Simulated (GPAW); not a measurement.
LiMoO2 (C2/m), Li K edge of atom 7, with 4 O at 2.15 Å and 2 O at 2.18 Å (octahedral, site symmetry 2/m). Method: GPAW, LDA, excited-electron core hole (neutral cell), 32-atom cell with 6.8 Å between holes, 3×4×3 k points, dipole transitions, Gaussian full width 0.9 eV up to 4 eV, rising linearly to 3.5 eV at 25 eV.

```
Mo O Li
1.0
     5.26087   -1.55555    0.00000
     5.26087    1.55555    0.00000
    -0.77595    0.00000    4.93588
Mo O Li
2 4 2
Direct
  0.75302 0.75302 0.21654
  0.24698 0.24698 0.78346
  0.85940 0.85940 0.62908
  0.14060 0.14060 0.37092
  0.61383 0.61383 0.85859
  0.38617 0.38617 0.14141
  0.00000 0.00000 0.00000
  0.50000 0.50000 0.50000
```

Energy from the lowest empty level; a common scale on which the isotropic spectrum has a mean of 1 over the first 20 eV.

| E (eV) | curve 1 | curve 2 | curve 3 |
| --- | --- | --- | --- |
| -2.0 | 0.00 | 0.00 | 0.00 |
| -1.5 | 0.00 | 0.00 | 0.00 |
| -1.0 | 0.00 | 0.00 | 0.00 |
| -0.5 | 0.00 | 0.01 | 0.01 |
| 0.0 | 0.05 | 0.04 | 0.05 |
| 0.5 | 0.28 | 0.13 | 0.21 |
| 1.0 | 0.74 | 0.33 | 0.63 |
| 1.5 | 1.46 | 0.80 | 1.50 |
| 2.0 | 1.52 | 1.39 | 1.71 |
| 2.5 | 0.74 | 0.99 | 0.93 |
| 3.0 | 0.55 | 0.41 | 0.69 |
| 3.5 | 1.90 | 0.85 | 1.46 |
| 4.0 | 4.08 | 2.64 | 2.56 |
| 4.5 | 4.35 | 4.20 | 2.71 |
| 5.0 | 2.83 | 3.93 | 2.74 |
| 5.5 | 1.75 | 3.17 | 3.28 |
| 6.0 | 1.43 | 2.51 | 2.83 |
| 6.5 | 1.52 | 1.99 | 2.11 |
| 7.0 | 1.67 | 1.68 | 2.15 |
| 7.5 | 1.57 | 1.57 | 2.11 |
| 8.0 | 1.32 | 1.59 | 1.73 |
| 8.5 | 1.09 | 1.63 | 1.33 |
| 9.0 | 0.94 | 1.49 | 0.98 |
| 9.5 | 0.91 | 1.17 | 0.65 |
| 10.0 | 0.94 | 0.88 | 0.43 |
| 10.5 | 0.92 | 0.68 | 0.34 |
| 11.0 | 0.83 | 0.53 | 0.30 |
| 11.5 | 0.73 | 0.44 | 0.27 |
| 12.0 | 0.63 | 0.37 | 0.25 |
| 12.5 | 0.54 | 0.32 | 0.24 |
| 13.0 | 0.45 | 0.26 | 0.26 |
| 13.5 | 0.37 | 0.22 | 0.28 |
| 14.0 | 0.30 | 0.19 | 0.33 |
| 14.5 | 0.26 | 0.18 | 0.37 |
| 15.0 | 0.22 | 0.19 | 0.39 |
| 15.5 | 0.21 | 0.21 | 0.38 |
| 16.0 | 0.22 | 0.24 | 0.36 |
| 16.5 | 0.25 | 0.28 | 0.34 |
| 17.0 | 0.27 | 0.32 | 0.35 |
| 17.5 | 0.29 | 0.34 | 0.39 |
| 18.0 | 0.30 | 0.35 | 0.46 |
| 18.5 | 0.32 | 0.34 | 0.53 |
| 19.0 | 0.34 | 0.34 | 0.59 |
| 19.5 | 0.38 | 0.35 | 0.63 |
| 20.0 | 0.44 | 0.38 | 0.63 |
| 20.5 | 0.50 | 0.42 | 0.61 |
| 21.0 | 0.55 | 0.47 | 0.58 |
| 21.5 | 0.59 | 0.53 | 0.55 |
| 22.0 | 0.61 | 0.57 | 0.52 |
| 22.5 | 0.61 | 0.60 | 0.49 |
| 23.0 | 0.58 | 0.60 | 0.47 |
| 23.5 | 0.53 | 0.58 | 0.45 |
| 24.0 | 0.48 | 0.54 | 0.44 |
| 24.5 | 0.43 | 0.50 | 0.44 |
| 25.0 | 0.40 | 0.46 | 0.44 |
| 25.5 | 0.39 | 0.43 | 0.44 |
| 26.0 | 0.38 | 0.40 | 0.44 |
| 26.5 | 0.39 | 0.38 | 0.43 |
| 27.0 | 0.40 | 0.36 | 0.42 |
| 27.5 | 0.41 | 0.34 | 0.40 |
| 28.0 | 0.42 | 0.34 | 0.39 |
| 28.5 | 0.42 | 0.34 | 0.37 |
| 29.0 | 0.42 | 0.35 | 0.36 |
| 29.5 | 0.42 | 0.36 | 0.34 |
| 30.0 | 0.42 | 0.37 | 0.33 |
| 30.5 | 0.42 | 0.38 | 0.32 |
| 31.0 | 0.42 | 0.40 | 0.30 |
| 31.5 | 0.42 | 0.41 | 0.30 |
| 32.0 | 0.42 | 0.42 | 0.29 |

The curves are for the electric vector along different Cartesian axes of the cell as given, averaged over the symmetry-equivalent atoms. Which is which?

Curve 1: along z, main maxima 1.8 eV (1.66), 4.3 eV (4.58) and 7.1 eV (1.67). Curve 2: along y, main maxima 2.1 eV (1.40), 4.6 eV (4.27) and 22.8 eV (0.60). Curve 3: along x, main maxima 1.8 eV (1.80), 4.3 eV (2.77), 5.6 eV (3.30) and 7.2 eV (2.19). A K edge sees empty p states on the absorber. Each direction probes the empty orbitals that point along it. The unit cell's mesh shows no gap over 0.35 eV. That is right for a metallic compound; for a small-gap or correlated insulator it would be the fault of the functional or of the assumed magnetic order, and the hole would be screened too well. The crystal has 2 inequivalent Li sites and not all are shown here, while a measurement adds them all.

Run times and hardware (GPAW, LDA, LiMoO2, cutoff 500 eV), all on 4 MPI ranks of Arm Neoverse N1, shared host:

| run | atoms | k-mesh | spectrum's k-mesh | empty bands | core hole | wall time |
| --- | --- | --- | --- | --- | --- | --- |
| SCF | 8 | 8×8×5 | – | – | – | 2.2 min |
| core-level spectrum | 32 | 3×3×3 | 3×4×3 | 235 | XCH | 27 min |

[Banner, clock and machine lines of the logs are left out without a mark of their own.]

[Logs are printed without paths, hosts, clocks, repeated set-up lines and the standing remarks that a program may print on its own settings, such as how far it seeks lower states.]

[Hosts, paths, dates, database ids (printed as entryN), source tags and the programs' standing remarks are cut or masked in the printed files.]

[Lists of maxima count a maximum above −3 eV only where it reaches 4 % of the highest in the window and stands out from its surroundings by 2 % of it (1.5 % where it reaches 55 %); shoulders and weaker maxima are passed over, and of the rest the first, up to two pre-edge ones and the few strongest are named.]
